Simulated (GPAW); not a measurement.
# Cost against accuracy in the optics of CaSe, part 2 of 2

Aim: to see which settings the spectrum of CaSe depends on, and what each costs. The cell comes from an older database entry, whose edges can differ from later determinations, mostly by under a per cent.

GPAW 26.7.0; DFT, LDA, plane-wave PAW (GPAW data sets), scalar-relativistic, RPA, optical limit.

So far, electronic dielectric constant ε∞, mean over x, y and z (by symmetry where fewer were run): step 4 (dielectric function, RPA) 5.43.

The database entry behind the starting cell differs from later determinations by our own check (0.1 to 0.3 % short, probably kX units), so it need not match the best structure at ambient conditions.

**8. Local-field cutoff, 130 eV**

Local fields come from the short-wavelength part of the response; the cutoff sets how many plane waves describe it.

This step: DFT, LDA, plane-wave PAW (GPAW data sets), scalar-relativistic, RPA, optical limit (GPAW 26.7.0).

df.py reads:

```python
from gpaw.response.df import DielectricFunction

df = DielectricFunction('full.gpw', frequencies={'type': 'nonlinear', 'domega0': 0.03, 'omega2': 8},
                        ecut=130,
                        eta=0.1,
                        nbands=35,
                        txt='df.txt')
for direction in ['x']:
    df.get_dielectric_function(xc='RPA', direction=direction, filename=f'df_{direction}.csv')
```

On the command line:

```console
$ OMP_NUM_THREADS=1 python df.py
```

What it wrote:

```text
Using integrator: PointIntegrator
NonLinearFrequencyDescriptor(from 0.000 to 72.254 eV, 509 points)
Nonperiodic BCs:  [False False False]
Using integrator: PointIntegrator
NonLinearFrequencyDescriptor(from 0.000 to 72.254 eV, 509 points)
Nonperiodic BCs:  [False False False]

Calculating chi0 body with:
    Ground state adapter containing:
    Number of spins: 1
    Number of kpoints: 4096
    Number of irreducible kpoints: 145
    Number of completely occupied states: 8
    Number of partially occupied states: 8

    Linear response parametrization:
    q_c: [0.0, 0.0, 0.0]
[...]
Calculating chi0 optical extensions with:
    Ground state adapter containing:
    Number of spins: 1
    Number of kpoints: 4096
    Number of irreducible kpoints: 145
    Number of completely occupied states: 8
    Number of partially occupied states: 8

    Linear response parametrization:
    Number of frequency points: 509
    Planewave cutoff: 130.0
    Number of bands: 35
    Number of planewaves: 169
    Broadening (eta): 0.1
Integrating chi0 head and wings.

Symmetries of q_c:
    Direct symmetries (Uq -> q): 48
    Indirect symmetries (TUq -> q): 0
In total 48 allowed symmetries.

145 groups of equivalent kpoints. 96.4599609375% reduction.

Integral kind: spectral function wings
```

Elapsed: 33 s, on 1 thread of Arm Neoverse V1, shared host; peak memory 0.86 GiB.

Numbers from this step:

| Item | Value |
| --- | --- |
| electronic dielectric constant ε∞, mean over x, y and z (by symmetry where fewer were run) | 5.401 |
| main peak of Im epsilon, first axis | 5.498 eV |
| centre of weight of the strongest loss peak in the window | 15.13 eV |

The Im ε has structure finer than the step of the table below, so its rows give means over 1 eV, whole bins alone (the curve runs from 0 to 26.3 eV). Peaks (eV: height): base run 4.5: 6.81, 4.9: 6.83, 5.5: 7.20, 6.9: 6.36, 11.5: 2.28; local-field cutoff, 130 eV 4.5: 6.78, 4.9: 6.79, 5.5: 7.12, 6.9: 6.26, 11.5: 2.27.

The runs together. Table of Im ε by photon energy; means over each step:

```csv
photon energy (eV),base run,"local-field cutoff, 130 eV"
1,0.0400,0.0398
2,0.137,0.137
3,2.04,2.04
4,5.61,5.60
5,6.34,6.30
6,6.22,6.15
7,5.80,5.73
8,3.70,3.70
9,1.95,1.97
10,1.56,1.56
11,1.79,1.78
12,1.51,1.52
13,0.823,0.823
14,0.613,0.611
15,0.529,0.529
16,0.464,0.463
17,0.556,0.554
18,0.480,0.480
19,0.398,0.399
20,0.295,0.295
21,0.291,0.292
22,0.284,0.284
23,0.228,0.228
24,0.279,0.280
25,0.372,0.373
```

ε∞ goes from 5.43 to 5.40, the main peak stays at 5.50 eV and the centre of weight of the strongest loss peak stays at 15.1 eV, at about the same cost with the bands' step included (this step alone took 33 s, against 25 s).

**9. Scissors of 1.5 eV**

The gap is opened by hand; the transitions move up and the static response falls.

Changes to df.py since step 8:

```diff
@@ -3,5 +3,6 @@
 df = DielectricFunction('full.gpw', frequencies={'type': 'nonlinear', 'domega0': 0.03, 'omega2': 8},
-                        ecut=130,
+                        ecut=80,
                         eta=0.1,
                         nbands=35,
+                        eshift=1.5,
                         txt='df.txt')
```

On the command line:

```console
$ OMP_NUM_THREADS=1 python df.py
```

What it wrote:

```text
Using integrator: PointIntegrator
NonLinearFrequencyDescriptor(from 0.000 to 72.254 eV, 509 points)
Nonperiodic BCs:  [False False False]
Using integrator: PointIntegrator
NonLinearFrequencyDescriptor(from 0.000 to 72.254 eV, 509 points)
Nonperiodic BCs:  [False False False]

Calculating chi0 body with:
    Ground state adapter containing:
    Number of spins: 1
    Number of kpoints: 4096
    Number of irreducible kpoints: 145
    Number of completely occupied states: 8
    Number of partially occupied states: 8

    Linear response parametrization:
    q_c: [0.0, 0.0, 0.0]
[...]
Calculating chi0 optical extensions with:
    Ground state adapter containing:
    Number of spins: 1
    Number of kpoints: 4096
    Number of irreducible kpoints: 145
    Number of completely occupied states: 8
    Number of partially occupied states: 8

    Linear response parametrization:
    Number of frequency points: 509
    Planewave cutoff: 80.0
    Number of bands: 35
    Number of planewaves: 65
    Broadening (eta): 0.1
Integrating chi0 head and wings.

Symmetries of q_c:
    Direct symmetries (Uq -> q): 48
    Indirect symmetries (TUq -> q): 0
In total 48 allowed symmetries.

145 groups of equivalent kpoints. 96.4599609375% reduction.

Integral kind: spectral function wings
```

The job ended after 24 s (1 thread; peak memory 0.31 GiB).

Read-outs, printed or worked out from the files:

| Quantity | Value |
| --- | --- |
| electronic dielectric constant ε∞, mean over x, y and z (by symmetry where fewer were run) | 4.538 |
| main peak of Im epsilon, first axis | 6.996 eV |
| centre of weight of the strongest loss peak in the window | 17.12 eV |

The Im ε has structure finer than the step of the table below, so its rows give means over 1 eV, whole bins alone (the curve runs from 0 to 26.3 eV). Peaks (eV: height): base run 4.5: 6.81, 4.9: 6.83, 5.5: 7.20, 6.9: 6.36, 11.5: 2.28; scissors of 1.5 eV 6.0: 6.88, 6.4: 6.90, 7.0: 7.28, 8.4: 6.40, 13.0: 2.33.

The runs together. Im ε against photon energy; means over each step:

```csv
photon energy (eV),base run,scissors of 1.5 eV
1,0.0400,0.0156
2,0.137,0.0378
3,2.04,0.0855
4,5.61,0.510
5,6.34,4.35
6,6.22,6.12
7,5.80,6.50
8,3.70,6.00
9,1.95,4.94
10,1.56,2.90
11,1.79,1.57
12,1.51,1.66
13,0.823,1.94
14,0.613,1.07
15,0.529,0.690
16,0.464,0.578
17,0.556,0.532
18,0.480,0.484
19,0.398,0.561
20,0.295,0.468
21,0.291,0.351
22,0.284,0.304
23,0.228,0.293
24,0.279,0.264
25,0.372,0.253
```

ε∞ goes from 5.43 to 4.54, the main peak goes from 5.50 to 7.00 eV and the centre of weight of the strongest loss peak goes from 15.1 to 17.1 eV, at about the same cost with the bands' step included (this step alone took 24 s, against 25 s).

**10. The ladder**

Missteps, static runs and runs along another axis are left out of this table.

Times include the step that made the bands; memory is that of the last step alone.

Times are for 1 thread of Arm Neoverse V1, shared host. Results by setting:

```csv
no.,run,"electronic dielectric constant ε∞, mean over x, y and z (by symmetry where fewer were run)","main peak of Im epsilon, first axis (eV)",time,memory (GiB)
1,"dielectric function, RPA",5.425,5.498,3.4 min,0.31
2,fewer bands,5.375,5.502,3.2 min,0.3
3,tetrahedron sum,5.405,5.507,3.4 min,0.32
4,"local-field cutoff, 130 eV",5.401,5.498,3.5 min,0.86
5,scissors of 1.5 eV,4.538,6.996,3.4 min,0.31
```

**11. Results**

* electronic dielectric constant ε∞, mean over x, y and z (by symmetry where fewer were run) (RPA): 5.43
* main peak of Im epsilon, first axis: 5.50 eV
* centre of weight of the strongest loss peak in the window, first axis: 15.1 eV

What this shows: ε∞, missteps apart, moves most in “scissors of 1.5 eV” (-16 %). It changes by under 1 % in “fewer bands”, “local-field cutoff, 130 eV” and “tetrahedron sum”. On the mesh the gap is 1.89 eV and the least direct gap 2.84 eV, so on this mesh the band edges lie at different points. Across the runs of step 10 the electronic dielectric constant ε∞, mean over x, y and z (by symmetry where fewer were run) runs from 4.54 (scissors of 1.5 eV) to 5.43 (dielectric function, RPA). Excitons and phonon-assisted transitions are missing; LDA gaps are as a rule too small, which pulls the onset down and ε∞ up. The sum runs over mesh points, so small or evenly spaced maxima can still be ripples of the mesh. The curves end at 26 eV, about where the summed bands run out.

[Machine, clock and banner lines and Python warnings are left out of the logs.]

[Logs are printed without paths, hosts, clocks, repeated set-up lines and the standing remarks that a program may print on its own settings, such as how far it seeks lower states.]

[Hosts, paths, dates, database ids (printed as entryN), source tags and the programs' standing remarks are cut or masked in the printed files.]
